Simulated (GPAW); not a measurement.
## MgSe (Fm-3m): G0W0 on several meshes in GPAW

Aim: the GW shift of MgSe (Fm-3m) against the k mesh.

Calculated with GPAW 26.7.0; PBE and many-body steps on it, plane waves.

The database entry behind the starting cell differs from later determinations by our own check (0.1 to 0.3 % short, probably kX units), so it need not match the best structure at ambient conditions.

## Step 1: The starting structure

The structure is cubic, space group Fm-3m (No. 225). The conventional cell has a = 5.451 Å, b = 5.451 Å, c = 5.451 Å, α = 90.00°, β = 90.00°, γ = 90.00°. Nearest to Mg lie 6 Se at 2.73 Å. Nearest to Se lie 6 Mg at 2.73 Å. Farther neighbours and most contacts between anions are not listed.

As a file:

```cif
data_structure
_symmetry_space_group_name_H-M 'P 1'
_symmetry_Int_Tables_number 1
_cell_length_a 3.8544
_cell_length_b 3.8544
_cell_length_c 3.8544
_cell_angle_alpha 60.000
_cell_angle_beta 60.000
_cell_angle_gamma 60.000
_cell_volume 40.49
loop_
_atom_site_label
_atom_site_type_symbol
_atom_site_fract_x
_atom_site_fract_y
_atom_site_fract_z
_atom_site_occupancy
Mg1 Mg 0.00000 0.00000 0.00000 1
Se2 Se 0.50000 0.50000 0.50000 1
```

The cell and positions come from the Crystallography Open Database and are kept as given unless a step says otherwise.

## Step 2: Empty states on the mesh, 4×4×4 mesh, 373 bands

This step: GPAW 26.7.0; DFT, PBE, plane waves, PAW.

The sums over transitions need many empty states on a uniform mesh; this step solves for them.

Input file run.py:

```python
import json
import numpy as np
from gpaw.mpi import world
from gpaw import GPAW

calc = GPAW('gs.gpw').fixed_density(kpts={'size': (4, 4, 4), 'gamma': True},
    parallel={'domain': 1, 'band': 1},
    txt='nscf.txt')
calc.diagonalize_full_hamiltonian(nbands=373)
calc.write('full.gpw', mode='all')
res = {}
kpts = calc.get_ibz_k_points()
res['kpts'] = kpts
res['eigenvalues'] = [calc.get_eigenvalues(kpt=k) for k in range(len(kpts))]
res['n_electrons'] = calc.get_number_of_electrons()

if world.rank == 0:
    with open('result.json', 'w') as f:
        json.dump(res, f, default=lambda x: x.tolist())
```

Launch:

```bash
$ mpirun -n 4 gpaw python run.py
```

Numbers of over 12 decimals in the logs are rounded to 6 here.

Output:

```text
Diagonalizing LCAO Hamiltonian
Converting LCAO to pw mode
convergence criteria:
- Maximum integral of absolute [eigenst]ate change: 4e-08 eV^2 / valence electron
maximum number of iterations: 100

SCF iterations
|iter     |     time |      energy | eigst |  dens |
|iter:   1|  |             | +1.09 |       |
|iter:   2|  |             | +0.28 |       |
|iter:   3|  |             | -0.65 |       |
[...]
|iter:   8|  |             | -6.28 |       |
|iter:   9|  |             | -6.91 |       |
|iter:  10|  |             | -7.99c|       |
SCF steps: 10
  __  _  _
 | _ |_)|_||  |
 |__||  | ||/\| - 26.7.0

Input parameters:
  mode=PW(ecut=450.000000),
  convergence={'density': 1e-06, 'bands': -3},
  gpts=array([20, 20, 20]),
  kpts=MonkhorstPack(size=(4, 4, 4), gamma=True),
  maxiter=100,
  nbands=15,
  occupations=Occupations(name='fermi-dirac', width=0.001, fixmagmom=False),
  parallel={'domain': 1, 'band': 1},
  xc=XC(name='PBE')
Matrix size: 893x893
# Writing to full.gpw (mode='all')
  [... matrices ...]

timing:  # [seconds]
  Total: 1.670  # ━━━━━━━━━━━━━━━━━━━━━━━━━━━━━━━━━━━━━━━━━━━━━━━━━━━━━━━━━━━
```

It took 4.4 s on 4 MPI ranks of Arm Neoverse V2, shared host; peak memory 0.91 GiB.

This step gave:

| Quantity | Value |
| --- | --- |
| gap | 1.822 eV |
| k of the valence top | 0, 0, 0 |
| k of the conduction bottom | 0.5, 0.5, 0 |
| least direct gap | 2.622 eV |
| k points computed | 8 |
| lowest point of the top converged band, above the valence top | 237.2693 eV |

On this mesh the gap is 1.822 eV.

## Step 3: 4×4×4

Now the one-shot GW correction: screening in the RPA, then the self-energy of the levels asked for.

This step: G0W0 on PBE, plane waves, PAW.

Input file run.py:

```python
import json
import numpy as np
from gpaw.mpi import world
from gpaw.response.g0w0 import G0W0

gw = G0W0('full.gpw',
    filename='gw',
    kpts=[0, 5],
    bands=(6, 10),
    ecut=75,
    nbands=59,
    integrate_gamma='WS',
    ppa=True)
gw.calculate()
res = {mode: {k: v for k, v in r.items() if k != 'sigma_eskwn'}
       for mode, r in gw.all_results.items()}

if world.rank == 0:
    with open('result.json', 'w') as f:
        json.dump(res, f, default=lambda x: x.tolist())
```

Launch:

```bash
$ mpirun -n 4 gpaw python run.py
```

Output:

```text
Using integrator: PointIntegrator
FrequencyGridDescriptor(from 0.000+0.000j to 0.000+27.211j eV, 2 points)
Nonperiodic BCs:  [False False False]
Using integrator: PointIntegrator
FrequencyGridDescriptor(from 0.000+0.000j to 0.000+27.211j eV, 2 points)
Nonperiodic BCs:  [False False False]
  ___  _ _ _
 |   || | | |
 | | || | | |
 |__ ||_____|
 |___|

BZ k-points: Symmetries present (total): 48

  [... matrices ...]
64 k-points: 4 x 4 x 4 Monkhorst-Pack grid + [1/8,1/8,1/8]
8 k-points in the irreducible part of the Brillouin zone
       k-points in crystal coordinates                weights
   0:     0.00000000    0.00000000    0.00000000          1/64
   1:     0.25000000    0.25000000    0.00000000          6/64
   2:     0.25000000    0.25000000    0.25000000          8/64
   3:     0.50000000    0.25000000   -0.25000000          6/64
   4:     0.50000000    0.25000000    0.25000000         12/64
   5:     0.50000000    0.50000000    0.00000000          3/64
   6:     0.50000000    0.50000000    0.25000000         24/64
   7:     0.50000000    0.50000000    0.50000000          4/64

Distributing spins, k-points and bands (1 x 2 x 4) over 4 processes
Number of blocks: 1

Quasi particle states:
k-points (IBZ indices): [0, 5]
Band range: (6, 10)
  [... matrices ...]
Computational parameters:
Plane wave cut-off: 75 eV
Number of bands: 59
Coulomb cutoff: None
Broadening: 0.1 eV

fxc modes: GW
Kernel: RPA
Using Godby-Needs plasmon-pole approximation:
  Fitting energy: i*E0, E0 = 1.000 Hartree
Summing all q:

Calculating screened Coulomb potential
No Coulomb truncation
FrequencyGridDescriptor(from 0.000+0.000j to 0.000+27.211j eV, 2 points)
Removing empty qpoint cache files...

Calculating chi0 body with:
    Ground state adapter containing:
    Number of spins: 1
    Number of kpoints: 64
    Number of irreducible kpoints: 8
    Number of completely occupied states: 8
    Number of partially occupied states: 8
    Occupied states memory: 0.9765625 M / cpu

    Linear response parametrization:
    q_c: [0.0, 0.0, 0.0]
    Number of frequency points: 2
    Planewave cutoff: 75.0
    Number of bands: 59
    Number of planewaves: 59
    Broadening (eta): 1e-06
    comm.size: 4
    kncomm.size: 4
    blockcomm.size: 1

    Memory estimate of potentially large arrays:
        chi0_wGG: 0.106232 M / cpu
Integrating chi0 body.

Symmetries of q_c:
    Direct symmetries (Uq -> q): 48
    Indirect symmetries (TUq -> q): 0
In total 48 allowed symmetries.

  [... matrices ...]
8 groups of equivalent kpoints. 87.5% reduction.

Integral kind: response function
Integrating chi0 head and wings.

Symmetries of q_c:
    Direct symmetries (Uq -> q): 48
    Indirect symmetries (TUq -> q): 0
In total 48 allowed symmetries.

  [... matrices ...]
8 groups of equivalent kpoints. 87.5% reduction.

Integral kind: response function wings

Calculating chi0 body with:
    Ground state adapter containing:
    Number of spins: 1
    Number of kpoints: 64
    Number of irreducible kpoints: 8
    Number of completely occupied states: 8
    Number of partially occupied states: 8
    Occupied states memory: 0.9765625 M / cpu

    Linear response parametrization:
[... the further q-points ...]

Results:
f:      Occupation numbers
eps:     KS-eigenvalues [eV]
vxc:     KS vxc [eV]
exx:     Exact exchange [eV]
sigma:   Self-energies [eV]
dsigma:  Self-energy derivatives
Z:       Renormalization factors
qp:      QP-energies [eV]

k-point 0 (0): (0.000, 0.000, 0.000)                GW
band       f     eps     vxc     exx   sigma  dsigma       Z      qp
                                                                   GW
   6   1.000   4.958 -15.182 -17.781   1.923  -0.255   0.797   4.420
   7   1.000   4.958 -15.182 -17.781   1.923  -0.255   0.797   4.419
   8   0.000   7.580 -13.074  -8.703  -3.560  -0.226   0.816   8.242
   9   0.000  12.387  -9.471  -4.731  -4.209  -0.252   0.799  12.810

k-point 1 (5): (0.500, 0.500, 0.000)                GW
band       f     eps     vxc     exx   sigma  dsigma       Z      qp
                                                                   GW
   6   1.000   3.175 -13.664 -16.892   2.262  -0.274   0.785   2.416
   7   1.000   3.175 -13.664 -16.892   2.262  -0.274   0.785   2.416
   8   0.000   6.780 -10.812  -6.896  -3.397  -0.225   0.816   7.203
   9   0.000   8.925  -8.576  -4.563  -3.714  -0.220   0.820   9.171
```

Run time: 7.2 s. Hardware: 4 MPI ranks; peak memory 0.93 GiB.

This step gave:

```yaml
g0w0_gap_on_the_points_computed: 2.784 eV
least_direct_g0w0_gap_on_the_computed_points: 3.822 eV
z_at_the_valence_top: 0.7968
z_at_the_conduction_bottom: 0.8160
starting_gap_on_the_mesh: 1.822 eV
k_of_the_valence_top: 0, 0, 0
k_of_the_conduction_bottom: 0.5, 0.5, 0
```

The gap on the mesh goes from 1.82 eV to 2.78 eV, a correction of +0.96 eV.

## Step 4: Empty states on the mesh, 6×6×6 mesh, 69 bands

This step: DFT, PBE, plane waves, PAW.

Input file run.py:

```python
import json
import numpy as np
from gpaw.mpi import world
from gpaw import GPAW

calc = GPAW('gs.gpw').fixed_density(kpts={'size': (6, 6, 6), 'gamma': True},
    parallel={'domain': 1, 'band': 1},
    txt='nscf.txt')
calc.diagonalize_full_hamiltonian(nbands=69)
calc.write('full.gpw', mode='all')
res = {}
kpts = calc.get_ibz_k_points()
res['kpts'] = kpts
res['eigenvalues'] = [calc.get_eigenvalues(kpt=k) for k in range(len(kpts))]
res['n_electrons'] = calc.get_number_of_electrons()

if world.rank == 0:
    with open('result.json', 'w') as f:
        json.dump(res, f, default=lambda x: x.tolist())
```

Launch:

```bash
$ mpirun -n 4 gpaw python run.py
```

Output:

```text
Diagonalizing LCAO Hamiltonian
Converting LCAO to pw mode
convergence criteria:
- Maximum integral of absolute [eigenst]ate change: 4e-08 eV^2 / valence electron
maximum number of iterations: 100

SCF iterations
|iter     |     time |      energy | eigst |  dens |
|iter:   1|  |             | +1.05 |       |
|iter:   2|  |             | +0.39 |       |
|iter:   3|  |             | -0.73 |       |
|iter:   4|  |             | -2.79 |       |
|iter:   5|  |             | -3.75 |       |
|iter:   6|  |             | -5.53 |       |
|iter:   7|  |             | -6.28 |       |
|iter:   8|  |             | -7.61c|       |
SCF steps: 8
  __  _  _
 | _ |_)|_||  |
 |__||  | ||/\| - 26.7.0

Input parameters:
  mode=PW(ecut=450.000000),
  convergence={'density': 1e-06, 'bands': -3},
  gpts=array([20, 20, 20]),
  kpts=MonkhorstPack(size=(6, 6, 6), gamma=True),
  maxiter=100,
  nbands=15,
  occupations=Occupations(name='fermi-dirac', width=0.001, fixmagmom=False),
  parallel={'domain': 1, 'band': 1},
  xc=XC(name='PBE')
Matrix size: 899x899
# Writing to full.gpw (mode='all')
  [... matrices ...]

timing:  # [seconds]
  Total: 2.467  # ━━━━━━━━━━━━━━━━━━━━━━━━━━━━━━━━━━━━━━━━━━━━━━━━━━━━━━━━━━━
```

It took 5.3 s on 4 MPI ranks; peak memory 0.89 GiB; 21 s of CPU time.

Numbers from this step:

```yaml
gap: 1.822 eV
k_of_the_valence_top: 0, 0, 0
k_of_the_conduction_bottom: 0.5, 0.5, 0
least_direct_gap: 2.622 eV
k_points_computed: 16
lowest_point_of_the_top_converged_band_above_the_valence_top: 64.1873 eV
```

On this mesh the gap is 1.822 eV.

## Step 5: 6×6×6

This step: G0W0 on PBE, plane waves, PAW.

Input file run.py:

```python
import json
import numpy as np
from gpaw.mpi import world
from gpaw.response.g0w0 import G0W0

gw = G0W0('full.gpw',
    filename='gw',
    kpts=[0, 12],
    bands=(6, 10),
    ecut=75,
    nbands=59,
    integrate_gamma='WS',
    ppa=True)
gw.calculate()
res = {mode: {k: v for k, v in r.items() if k != 'sigma_eskwn'}
       for mode, r in gw.all_results.items()}

if world.rank == 0:
    with open('result.json', 'w') as f:
        json.dump(res, f, default=lambda x: x.tolist())
```

Launch:

```bash
$ mpirun -n 4 gpaw python run.py
```

Output:

```text
Using integrator: PointIntegrator
FrequencyGridDescriptor(from 0.000+0.000j to 0.000+27.211j eV, 2 points)
Nonperiodic BCs:  [False False False]
Using integrator: PointIntegrator
FrequencyGridDescriptor(from 0.000+0.000j to 0.000+27.211j eV, 2 points)
Nonperiodic BCs:  [False False False]
  ___  _ _ _
 |   || | | |
 | | || | | |
 |__ ||_____|
 |___|

BZ k-points: Symmetries present (total): 48

  [... matrices ...]
216 k-points: 6 x 6 x 6 Monkhorst-Pack grid + [1/12,1/12,1/12]
16 k-points in the irreducible part of the Brillouin zone
       k-points in crystal coordinates                weights
   0:     0.00000000    0.00000000    0.00000000          1/216
   1:     0.16666667    0.16666667    0.00000000          6/216
   2:     0.16666667    0.16666667    0.16666667          8/216
[...]
9:     0.50000000    0.33333333   -0.16666667         12/216
          ...
  15:     0.50000000    0.50000000    0.50000000          4/216

Distributing spins, k-points and bands (1 x 2 x 4) over 4 processes
Number of blocks: 1

Quasi particle states:
k-points (IBZ indices): [0, 12]
Band range: (6, 10)
  [... matrices ...]
Computational parameters:
Plane wave cut-off: 75 eV
Number of bands: 59
Coulomb cutoff: None
Broadening: 0.1 eV

fxc modes: GW
Kernel: RPA
Using Godby-Needs plasmon-pole approximation:
  Fitting energy: i*E0, E0 = 1.000 Hartree
Summing all q:

Calculating screened Coulomb potential
No Coulomb truncation
FrequencyGridDescriptor(from 0.000+0.000j to 0.000+27.211j eV, 2 points)
Removing empty qpoint cache files...

Calculating chi0 body with:
    Ground state adapter containing:
    Number of spins: 1
    Number of kpoints: 216
    Number of irreducible kpoints: 16
    Number of completely occupied states: 8
[...]
q_c: [1.3877787807814457e-17, 1.3877787807814457e-17, 1.3877787807814457e-17]
    Number of frequency points: 2
    Planewave cutoff: 75.0
    Number of bands: 59
    Number of planewaves: 59
    Broadening (eta): 1e-06
    comm.size: 4
    kncomm.size: 4
    blockcomm.size: 1

    Memory estimate of potentially large arrays:
        chi0_wGG: 0.106232 M / cpu
Integrating chi0 body.

Symmetries of q_c:
    Direct symmetries (Uq -> q): 48
    Indirect symmetries (TUq -> q): 0
In total 48 allowed symmetries.

  [... matrices ...]
16 groups of equivalent kpoints. 92.592593% reduction.

Integral kind: response function
Integrating chi0 head and wings.

Symmetries of q_c:
    Direct symmetries (Uq -> q): 48
    Indirect symmetries (TUq -> q): 0
In total 48 allowed symmetries.

  [... matrices ...]
16 groups of equivalent kpoints. 92.592593% reduction.

Integral kind: response function wings

Calculating chi0 body with:
    Ground state adapter containing:
    Number of spins: 1
    Number of kpoints: 216
    Number of irreducible kpoints: 16
    Number of completely occupied states: 8
    Number of partially occupied states: 8
[... the further q-points ...]

Results:
f:      Occupation numbers
eps:     KS-eigenvalues [eV]
vxc:     KS vxc [eV]
exx:     Exact exchange [eV]
sigma:   Self-energies [eV]
dsigma:  Self-energy derivatives
Z:       Renormalization factors
qp:      QP-energies [eV]

k-point 0 (0): (0.000, 0.000, 0.000)                GW
band       f     eps     vxc     exx   sigma  dsigma       Z      qp
                                                                   GW
   6   1.000   4.958 -15.182 -17.644   1.810  -0.256   0.796   4.439
   7   1.000   4.958 -15.182 -17.644   1.810  -0.256   0.796   4.439
   8   0.000   7.580 -13.074  -8.894  -3.387  -0.224   0.817   8.227
[...]
k-point 1 (12): (0.500, 0.500, 0.000)                GW
band       f     eps     vxc     exx   sigma  dsigma       Z      qp
                                                                   GW
[...]
8   0.000   6.780 -10.812  -6.996  -3.303  -0.225   0.816   7.199
   9   0.000   8.925  -8.576  -4.631  -3.647  -0.219   0.820   9.170
```

It took 22 s on 4 MPI ranks; peak memory 0.91 GiB.

This step gave:

```
G0W0 gap on the points computed              : 2.760 eV
least direct G0W0 gap on the computed points : 3.788 eV
Z at the valence top                         : 0.7962
Z at the conduction bottom                   : 0.8162
starting gap on the mesh                     : 1.822 eV
k of the valence top                         : 0, 0, 0
k of the conduction bottom                   : 0.5, 0.5, 0
```

Against G0W0 in GPAW (4×4×4 mesh, 59 bands, screening to 75 eV, Godby-Needs plasmon pole), the gap moves by −0.023 eV.

## Step 6: The runs together

Times are wall times on 4 MPI ranks of Arm Neoverse V2, shared host, good to a factor of about two.

```
  run   mesh  bands  screening cutoff (eV)  DFT gap (eV)  gap on the mesh (eV)  direct (eV)   time
4×4×4  4×4×4     59                     75         1.822                 2.784        3.822  7.2 s
6×6×6  6×6×6     59                     75         1.822                 2.760        3.788   22 s
```

## Step 7: Results

```
4×4×4        : 2.784 eV
6×6×6        : 2.760 eV
known limits : not at the basis limit; no spin-orbit coupling; coarse k mesh
```

In words: 6×6×6: −0.023 eV against 4×4×4. Bands and cutoff are finite, so the gap is not at the basis limit. The miss can reach some tenths of an eV and take either sign; the mesh is an error of its own. These stock PAW sets were not made for GW; the filled d or f shell of Se lies in the frozen core, which bears on start and correction. In the G0W0 runs levels were corrected at 2 k points alone, so a gap called «on the mesh» is the least over those, and an edge elsewhere would be missed. The 4×4×4 mesh is coarse for this cell, which bears on the long-range parts of exchange and screening. The many-body steps are scalar-relativistic: spin-orbit coupling is not in them.

[Paths, hosts, dates, memory and timing lines, banners, echoed tables and standing remarks are left out of the program output.]

[Logs are printed without paths, hosts, clocks, repeated set-up lines and the standing remarks that a program may print on its own settings, such as how far it seeks lower states.]

[Runs of the session that timed out or met a known fault of the program may be left out.]

[Hosts, paths, dates, database ids (printed as entryN), source tags and the programs' standing remarks are cut or masked in the printed files.]
